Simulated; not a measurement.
## Starting-point dependence of the GW gap of CaTiO3 (Perovskite)

One-shot GW is not self-consistent; how far does the start matter for CaTiO3 (Perovskite)?

Calculated with an electronic-structure code; G0W0 on several functionals, plane waves, PAW.

In doubt: masses and optical values from hybrid runs of this build are listed as unsure (steps 3, 4), which bears on the screening that GW takes from such a start.

**1. The structure**

The structure is orthorhombic, space group Pnma (No. 62). The conventional cell has a = 5.440 Å, b = 7.639 Å, c = 5.380 Å, α = 90.00°, β = 90.00°, γ = 90.00°. Nearest to Ca lie 10 O at 2.36 to 3.05 Å. Nearest to Ti lie 6 O at 1.95 to 1.96 Å. Nearest to O lie 2 Ti at 1.95 Å and 4 Ca at 2.36 to 3.05 Å. Nearest to O lie 2 Ti at 1.96 Å and 3 Ca at 2.38 to 2.66 Å. Farther neighbours and most contacts between anions are not listed.

The cell and positions come from the Crystallography Open Database and are kept as given unless a step says otherwise. The default PAW set here is soft_2. Its files were made with PBE.

**2. G0W0 on LDA**

Now the one-shot GW correction: screening in the RPA, then the self-energy of the levels asked for.

This step: G0W0 on LDA, plane waves, PAW.

Input file input.yaml:

```yaml
crystal:
  lattice:
    - [5.44, 0.0, 0.0]
    - [0.0, 7.639, 0.0]
    - [0.0, 0.0, 5.38]
  atoms:
    - { symbol: Ca, position: [0.0356, 0.25, 0.00648] }
    - { symbol: Ca, position: [0.9644, 0.75, 0.99352] }
    - { symbol: Ca, position: [0.4644, 0.75, 0.50648] }
    - { symbol: Ca, position: [0.5356, 0.25, 0.49352] }
    - { symbol: Ti, position: [0.5, 0.0, 0.0] }
    - { symbol: Ti, position: [0.5, 0.5, 0.0] }
    - { symbol: Ti, position: [0.0, 0.0, 0.5] }
    - { symbol: Ti, position: [0.0, 0.5, 0.5] }
    - { symbol: O, position: [0.9839, 0.25, 0.5711] }
    - { symbol: O, position: [0.0161, 0.75, 0.4289] }
    - { symbol: O, position: [0.5161, 0.75, 0.0711] }
    - { symbol: O, position: [0.4839, 0.25, 0.9289] }
    - { symbol: O, position: [0.2888, 0.0373, 0.2897] }
    - { symbol: O, position: [0.7112, 0.5373, 0.7103] }
    - { symbol: O, position: [0.2112, 0.9627, 0.7897] }
    - { symbol: O, position: [0.7888, 0.4627, 0.2103] }
    - { symbol: O, position: [0.7112, 0.9627, 0.7103] }
    - { symbol: O, position: [0.2888, 0.4627, 0.2897] }
    - { symbol: O, position: [0.7888, 0.0373, 0.2103] }
    - { symbol: O, position: [0.2112, 0.5373, 0.7897] }
kpoints:
  mp_grid: { grid: [4, 2, 4] }
hamiltonian:
  xc: lda
scf:
  occupations: { method: fixed }
gw:
  n_empty_bands: 433
  ecut_chi: 90
  qp_bands: [v4, c4]
  qp_kpoints: band_edges
  screening: { model: contour_deformation }
```

Launch:

```console
$ dft run input.yaml --threads 24 --pin off --max-ram 82944MiB --backend cuda --events-out ev --progress --plain --runs-dir out --devices 1 --max-vram 78GiB
```

Numbers of over 12 decimals in the logs are rounded to 6 here.

Output:

```text
GPUs: using 1 of 1 available (devices: 1).
Engine: dft, aarch64-unknown-linux-gnu
Pseudopotentials: kind: paw
Pseudopotential: Ca, paw, valence charge 10, recommended cutoff 420 eV (normal), Ca.paw
Pseudopotential: Ti, paw, valence charge 12, recommended cutoff 420 eV (normal), Ti.paw
Pseudopotential: O, paw, valence charge 6, recommended cutoff 420 eV (normal), O.paw
Functional definition: SPW92
  exchange = slater_x
  correlation = pw_c
[...]
Crystal: 20 atoms, lattice volume = 223.572 Å³
Basis set: ecut = 420 eV, 4351 PW (Γ)
Bands: 100, of which v1, the nominal top of the filled ones, is band 80 counted from 1 (79 counted from 0)
Symmetry: 8 space group operations
Space group: Pnma (ITA 62), of the structure as read, at distance tolerance 6.1e-5 Å
k-points: 18 of 32
Non-local potential: Ca, projectors of the file, l = 0: 3, l = 1: 2, l = 2: 2
Non-local potential: Ti, projectors of the file, l = 0: 3, l = 1: 2, l = 2: 3, l = 3: 1
Non-local potential: O, projectors of the file, l = 0: 2, l = 1: 2, l = 2: 1
PAW form: soft (Blöchl's): semilocal exchange-correlation on the pseudo side does not see the compensation charge
PAW frozen core: Ca, regenerated for the run's functional, and the local potential with it (the file was generated under x = pbe(κ = 0.804, μ = 0.219515), c = pbe(β = 0.066725))
PAW frozen core: Ti, regenerated for the run's functional, and the local potential with it (the file was generated under x = pbe(κ = 0.804, μ = 0.219515), c = pbe(β = 0.066725))
PAW frozen core: O, regenerated for the run's functional, and the local potential with it (the file was generated under x = pbe(κ = 0.804, μ = 0.219515), c = pbe(β = 0.066725))
PAW one-centre angular grid: Ca, 110 points (default); XC on 64 Gauss nodes
PAW one-centre angular grid: Ti, 590 points (default); XC on 64 Gauss nodes
PAW one-centre angular grid: O, 110 points (default); XC on 64 Gauss nodes
Initial density: superposition of atomic densities (neutral atoms: chi_scale 0, normalization atom), corrected by the library's trained network
Initial wavefunctions: pseudopotential atomic-orbital guess
[...]
Functional: x = slater, c = lda
SCF iter   1: F=—  HF=-23590.719344 eV  |F-HF|=—  |Δ(HF+E_count)|=         —  Δρ=2.01e-2  dr2=8.55e-1  ethr=1.77e-3  ⟨swp⟩=4.1  Hψ=6317  notcnv=0  defer=286
preconditioner: auto → Resta (q_TF=auto, 2.580 Å⁻¹)  ε∞=5.5  [insulator: Δε(μ)=2.080 eV  Ē_g=12.839 eV  n_scr=58 (ndim 8)  ℏωp=27.2 eV  f_vac=0.000  ε∞_Penn≈5.5]
SCF iter   2: F=—  HF=-23590.570433 eV  |F-HF|=—  |Δ(HF+E_count)|=   1.49e-1  Δρ=1.03e-2  dr2=1.87e-1  ethr=5.34e-4  ⟨swp⟩=2.0  Hψ=2827  notcnv=0  defer=286
SCF iter   3: F=—  HF=-23590.534095 eV  |F-HF|=—  |Δ(HF+E_count)|=   3.63e-2  Δρ=3.18e-3  dr2=1.64e-2  ethr=1.17e-4  ⟨swp⟩=2.1  Hψ=2261  notcnv=0  defer=286
SCF iter   4: F=—  HF=-23590.529639 eV  |F-HF|=—  |Δ(HF+E_count)|=   4.46e-3  Δρ=8.16e-4  dr2=1.05e-3  ethr=1.02e-5  ⟨swp⟩=2.3  Hψ=2464  notcnv=0  defer=317
SCF iter   5: F=—  HF=-23590.529467 eV  |F-HF|=—  |Δ(HF+E_count)|=   1.72e-4  Δρ=1.19e-4  dr2=2.67e-5  ethr=6.55e-7  ⟨swp⟩=2.3  Hψ=2488  notcnv=0  defer=258
SCF iter   6: F=—  HF=-23590.529474 eV  |F-HF|=—  |Δ(HF+E_count)|=   7.11e-6  Δρ=8.34e-5  dr2=1.28e-5  ethr=1.67e-8  ⟨swp⟩=2.0  Hψ=2489  notcnv=0  defer=255
SCF iter   7: F=—  HF=-23590.529472 eV  |F-HF|=—  |Δ(HF+E_count)|=   2.20e-6  Δρ=2.42e-5  dr2=1.12e-6  ethr=7.98e-9  ⟨swp⟩=2.0  Hψ=2385  notcnv=0  defer=255
SCF iter   8: F=-23590.529472 eV  HF=-23590.529472 eV  |F-HF|=2.44e-8  |Δ(HF+E_count)|=   1.34e-7  Δρ=4.55e-6  dr2=5.69e-8  ethr=6.25e-11  ⟨swp⟩=11.4  Hψ=8095  notcnv=0
SCF 1 converged in 8 iterations: F = -23590.529472 eV  dr2 = 5.69e-8
  greatest PAW one-centre occupation: 0.999 electrons in one spin orbital (limit 2), on the Ti atom at site 7 (counted from 0), in its partial waves of l = 0
[...]
NSCF: frozen V_eff on 18 k-points
[...]
SCF converged after 8 iterations
[...]
10    84     12.0096   -14.2310    -6.5046   -22.4102  0.7162    13.7651    13.6842  root
    11    77      8.3043   -25.3911     4.8042   -20.5086  0.7180     8.2260     8.2261  root
    11    78      8.3043   -25.3911     4.8042   -20.5086  0.7180     8.2260     8.2261  root
    11    79      8.4240   -25.3873     4.7440   -20.5758  0.7196     8.3566     8.3567  root
    11    80      8.4240   -25.3873     4.7440   -20.5758  0.7196     8.3566     8.3567  root
    11    81     12.0743   -14.0259    -6.6941   -22.4084  0.7149    13.8469    13.7628  root
    11    82     12.0743   -14.0259    -6.6941   -22.4084  0.7149    13.8469    13.7628  root
    11    83     12.1140   -14.1333    -6.6445   -22.4621  0.7144    13.8823    13.7983  root
    11    84     12.1140   -14.1333    -6.6445   -22.4621  0.7144    13.8823    13.7983  root
    12    77      8.2352   -25.6349     4.6897   -20.8998  0.7226     8.1898     8.1898  root
    12    78      8.2352   -25.6349     4.6897   -20.8998  0.7226     8.1898     8.1898  root
    12    79      8.4402   -25.5549     4.7784   -20.7083  0.7191     8.3719     8.3720  root
    12    80      8.4402   -25.5549     4.7784   -20.7083  0.7191     8.3719     8.3720  root
    12    81     11.8962   -14.0530    -6.4587   -22.1878  0.7193    13.6543    13.5724  root
    12    82     11.8962   -14.0530    -6.4587   -22.1878  0.7193    13.6543    13.5724  root
    12    83     12.0395   -14.3013    -6.5600   -22.5396  0.7143    13.8034    13.7178  root
    12    84     12.0395   -14.3013    -6.5600   -22.5396  0.7143    13.8034    13.7178  root
    13    77      8.1913   -25.7534     4.5274   -21.2056  0.7271     8.1708     8.1709  root
    13    78      8.1913   -25.7534     4.5274   -21.2056  0.7271     8.1708     8.1709  root
    13    79      8.5435   -25.5263     4.8028   -20.6589  0.7199     8.4787     8.4789  root
    13    80      8.5435   -25.5263     4.8028   -20.6589  0.7199     8.4787     8.4789  root
    13    81     11.3940   -13.5524    -6.4992   -21.7537  0.7284    13.1723    13.0961  root
    13    82     11.3940   -13.5524    -6.4992   -21.7537  0.7284    13.1723    13.0961  root
    13    83     12.3719   -14.4832    -6.7270   -22.8906  0.7070    14.1440    14.0524  root
[...]
17    77      8.3373   -25.3215     4.7788   -20.4654  0.7178     8.2598     8.2600  root
    17    78      8.3373   -25.3215     4.7788   -20.4654  0.7178     8.2598     8.2600  root
    17    79      8.3373   -25.3215     4.7788   -20.4654  0.7178     8.2598     8.2600  root
    17    80      8.3373   -25.3215     4.7788   -20.4654  0.7178     8.2598     8.2600  root
    17    81     11.9942   -14.2726    -6.5368   -22.4927  0.7160    13.7590    13.6775  root
    17    82     11.9942   -14.2726    -6.5368   -22.4927  0.7160    13.7590    13.6775  root
    17    83     11.9942   -14.2726    -6.5368   -22.4927  0.7160    13.7590    13.6775  root
    17    84     11.9942   -14.2726    -6.5368   -22.4927  0.7160    13.7590    13.6775  root
```

Run time: 17 s. Hardware: 1 × NVIDIA GB200 (shared by 2 runs) with 24 threads of Arm Neoverse V2, shared host; peak memory 2.6 GiB; 51 s of CPU time.

In the SCF lines HF is the Harris–Foulkes energy and dr2 the Hartree energy of the density residual, in eV; the loop may stop once dr2 is under the threshold and the program's other checks hold. Hψ counts applications of the Hamiltonian.

This step gave:

```
bands summed                                 : 513
RPA ε∞ on this mesh (eigenvalues)            : 6.289, 6.400, 6.546
plane waves in the screening matrix          : 427
q-points in the mesh                         : 32
G0W0 gap on the mesh                         : 4.039 eV
k of the valence top                         : 0, 0, 0
k of the conduction bottom                   : 0, 0, 0
starting gap on the mesh                     : 2.334 eV
Z at the valence top                         : 0.7308
Z at the conduction bottom                   : 0.7371
least direct G0W0 gap on the computed points : 4.039 eV
```

The gap on the mesh goes from 2.33 eV to 4.04 eV, a correction of +1.71 eV. Between the two edge states, bare exchange in place of the xc potential would open the gap by 12.59 eV, and correlation takes back 10.90 eV.

**3. G0W0 on HSE06**

The same correction from a different start measures what one shot leaves open.

This step: G0W0 on HSE06, plane waves, PAW.

Edit input.yaml of step 2 so:

```diff
@@ -29,3 +29,3 @@
 hamiltonian:
-  xc: lda
+  xc: hse06
 scf:
```

Output:

```text
GPUs: using 1 of 1 available (devices: 1).
[...]
davidson cushion auto → on  (no smearing: the cushion is to keep the highest requested band from converging to the state above it; pin scf.eigensolver.cushion to override)
[...]
Crystal: 20 atoms, lattice volume = 223.572 Å³
Basis set: ecut = 420 eV, 4351 PW (Γ)
Bands: 100, of which v1, the nominal top of the filled ones, is band 80 counted from 1 (79 counted from 0)
[... 1 set-up line as in the run before ...]
[...]
k-points: 18 of 32
[...]
SCF iter   1: F=—  HF=-24108.495568 eV  |F-HF|=—  |Δ(HF+E_count)|=         —  Δρ=1.29e-3  dr2=2.39e-3  ethr=1.77e-3  ⟨swp⟩=11.7  Hψ=8717  notcnv=0
[...]
SCF iter   3: F=-24108.500819 eV  HF=-24108.500694 eV  |F-HF|=1.25e-4  |Δ(HF+E_count)|=   2.85e-5  Δρ=5.35e-4  dr2=4.56e-4  ethr=1.50e-6  ⟨swp⟩=4.0  Hψ=4596  notcnv=0
SCF 1 stopped early in 3 iterations: F = -24108.500819 eV  dr2 = 4.56e-4
[...]
Exchange kernel: α = 0.2500, screened, ω = 0.2079 Å⁻¹, Wigner–Seitz truncation, v(0) = 1040.7890 eV·Å³, q-mesh 4×2×4, nearest image of the exchange supercell L = 15.28 Å, pair-density grid 30×40×30, without the augmentation charges, whose exchange is taken in its separable form by FFT convolution over the k-point mesh (sized by the pseudopotential files, 40×54×36 at the most), smooth part of the exact exchange by density-matrix convolution in up to 6.41 GiB of GPU memory as planned if the GPU has room (build and FFT work areas not counted)
Frozen-core exchange: fock
[...]
hybrid outer 1: dexx = +1.380e-1 eV, tail = 3.61e-4 eV
[...]
SCF 3 converged in 4 iterations: F = -24108.187078 eV  dr2 = 6.82e-8
[...]
hybrid outer 2: dexx = +7.141e-6 eV, tail = 2.57e-7 eV, Δε = 2.97e-3 eV (about 8.69e-5 eV left of the loop's levels)
[...]
10    84     13.0137   -13.4430    -5.9839   -20.3739  0.7618    13.9737    13.9607  root
    11    77      7.6343   -25.6169     4.4736   -21.5361  0.7655     8.0252     8.0271  root
    11    78      7.6343   -25.6169     4.4736   -21.5361  0.7655     8.0252     8.0271  root
    11    79      7.7755   -25.6319     4.4332   -21.5965  0.7667     8.1714     8.1733  root
    11    80      7.7755   -25.6319     4.4332   -21.5965  0.7667     8.1714     8.1733  root
    11    81     13.0954   -13.3588    -6.0834   -20.3808  0.7603    14.0471    14.0340  root
    11    82     13.0954   -13.3588    -6.0834   -20.3808  0.7603    14.0471    14.0340  root
    11    83     13.1308   -13.4487    -6.0563   -20.4492  0.7600    14.0882    14.0750  root
[...]
17    81     12.9902   -13.5362    -5.9919   -20.4799  0.7614    13.9551    13.9419  root
    17    82     12.9902   -13.5362    -5.9919   -20.4799  0.7614    13.9551    13.9419  root
    17    83     12.9902   -13.5362    -5.9919   -20.4799  0.7614    13.9551    13.9419  root
    17    84     12.9902   -13.5362    -5.9919   -20.4799  0.7614    13.9551    13.9419  root
```

Run time: 65 s. Hardware: 1 × NVIDIA GB200 (shared by 2 runs) with 24 threads; peak memory 3.8 GiB; 3.2 min of CPU time.

Numbers from this step:

| Quantity | Value |
| --- | --- |
| bands summed | 513 |
| RPA ε∞ on this mesh (eigenvalues) | 4.405, 4.432, 4.512 |
| plane waves in the screening matrix | 427 |
| q-points in the mesh | 32 |
| G0W0 gap on the mesh | 4.365 eV |
| k of the valence top | 0, 0, 0 |
| k of the conduction bottom | 0, 0, 0 |
| starting gap on the mesh | 3.914 eV |
| Z at the valence top | 0.7753 |
| Z at the conduction bottom | 0.7783 |
| least direct G0W0 gap on the computed points | 4.365 eV |

Against the run with 4×2×4 mesh, 433 empty bands, screening to 90 eV on LDA, the gap moves by +0.33 eV, while the start moved by +1.58 eV.

**4. G0W0 on PBE0**

This step: G0W0 on PBE0, plane waves, PAW.

Edit input.yaml of step 3 so:

```diff
@@ -29,3 +29,3 @@
 hamiltonian:
-  xc: hse06
+  xc: pbe0
 scf:
```

Output:

```text
GPUs: using 1 of 1 available (devices: 1).
[...]
Crystal: 20 atoms, lattice volume = 223.572 Å³
Basis set: ecut = 420 eV, 4351 PW (Γ)
Bands: 100, of which v1, the nominal top of the filled ones, is band 80 counted from 1 (79 counted from 0)
[... 1 set-up line as in the run before ...]
[...]
k-points: 18 of 32
[...]
11    81     13.4672   -13.3389    -5.9081   -19.9743  0.7749    14.2009    14.1945  root
    11    82     13.4672   -13.3389    -5.9081   -19.9743  0.7749    14.2009    14.1945  root
    11    83     13.5031   -13.4292    -5.8806   -20.0424  0.7746    14.2422    14.2356  root
[...]
17    81     13.3612   -13.5135    -5.8228   -20.0747  0.7758    14.1060    14.0995  root
    17    82     13.3612   -13.5135    -5.8228   -20.0747  0.7758    14.1060    14.0995  root
    17    83     13.3612   -13.5135    -5.8228   -20.0747  0.7758    14.1060    14.0995  root
    17    84     13.3612   -13.5135    -5.8228   -20.0747  0.7758    14.1060    14.0995  root
```

Elapsed: 63 s, on 1 × NVIDIA GB200 (shared by 2 runs) with 24 threads; peak memory 3.8 GiB; 3.1 min of CPU time.

Numbers from this step:

```yaml
bands_summed: 513
rpa_eps_infinity_on_this_mesh_eigenvalues: 4.105, 4.124, 4.188
plane_waves_in_the_screening_matrix: 427
g0w0_gap_on_the_mesh: 4.629 eV
k_of_the_valence_top: 0, 0, 0
k_of_the_conduction_bottom: 0, 0, 0
starting_gap_on_the_mesh: 4.646 eV
least_direct_g0w0_gap_on_the_computed_points: 4.629 eV
```

Against the run with 4×2×4 mesh, 433 empty bands, screening to 90 eV on HSE06, the gap moves by +0.26 eV, while the start moved by +0.73 eV.

**5. The starts together**

All on the 4×2×4 mesh with 433 empty bands and screening to 90 eV. Times are wall times on 1 × NVIDIA GB200 (shared by 2 runs) with 24 threads of Arm Neoverse V2, shared host, good to a factor of about two.

```
start  starting gap (eV)  shift (eV)  G0W0 gap (eV)  RPA ε∞ (harmonic mean)  Z (valence, conduction)  time
  LDA               2.33       +1.71           4.04                    6.41               0.73, 0.74  17 s
HSE06               3.91       +0.45           4.37                    4.45               0.78, 0.78  65 s
 PBE0               4.65       −0.02           4.63                    4.14               0.79, 0.79  63 s
```

The parts of the quasiparticle energy at the two band edges (eV; QP = start + Σx + Σc − Vxc):

```csv
run,edge,start,Σx,Σc,Vxc,Z,QP
LDA,valence top,8.67,-26.20,4.62,-21.57,0.73,8.66
LDA,conduction bottom,11.01,-13.23,-6.28,-21.20,0.74,12.70
HSE06,valence top,8.03,-26.32,4.29,-22.49,0.78,8.49
HSE06,conduction bottom,11.94,-12.46,-5.81,-19.18,0.78,12.85
PBE0,valence top,7.65,-26.33,4.16,-22.88,0.79,8.36
PBE0,conduction bottom,12.30,-12.44,-5.66,-18.79,0.79,12.99
```

For a hybrid start, Vxc holds its share of exact exchange.

**6. What came out**

```
G0W0@LDA     : 4.04 eV (start 2.33 eV)
G0W0@HSE06   : 4.37 eV (start 3.91 eV)
G0W0@PBE0    : 4.63 eV (start 4.65 eV)
known limits : not at the basis limit; coarse k mesh
```

The starting gaps span 2.31 eV and the G0W0 gaps 0.59 eV. Between LDA and PBE0, 0.59 eV of the 2.31 eV survives, 26 %. PBE0 screens less than LDA (ε∞ 4.14 against 6.41). Of the 0.59 eV by which its G0W0 gap is higher, the correlation part gives +1.08 eV, and exchange with the one-particle terms, which follow the orbitals, −0.49 eV. The smallest correction, −0.02 eV, is on PBE0, the start nearest to reproducing itself. Bands and cutoff are finite, so the gap is not at the basis limit. The miss can reach some tenths of an eV and take either sign; the mesh is an error of its own. The 4×2×4 mesh is coarse for this cell (its supercell is 15 Å along the shortest edge). The RPA ε∞ on it, from the LDA start, is 6.29, 6.40 and 6.55; such meshes misread the long-range screening, most where the gap is narrow. The program warns that the mesh is coarse for exact exchange, which bears on the hybrid start's gap.

[Paths, hosts, dates, memory and timing lines, banners, echoed tables and standing remarks are left out of the program output.]

[Logs are printed without paths, hosts, clocks, repeated set-up lines and the standing remarks that a program may print on its own settings, such as how far it seeks lower states.]

[Runs of the session that timed out or met a known fault of the program may be left out.]

[Cells called generated may have been cut or substituted from an entry of the Crystallography Open Database or the Materials Project.]

[Hosts, paths, dates, database ids (printed as entryN), source tags and the programs' standing remarks are cut or masked in the printed files.]
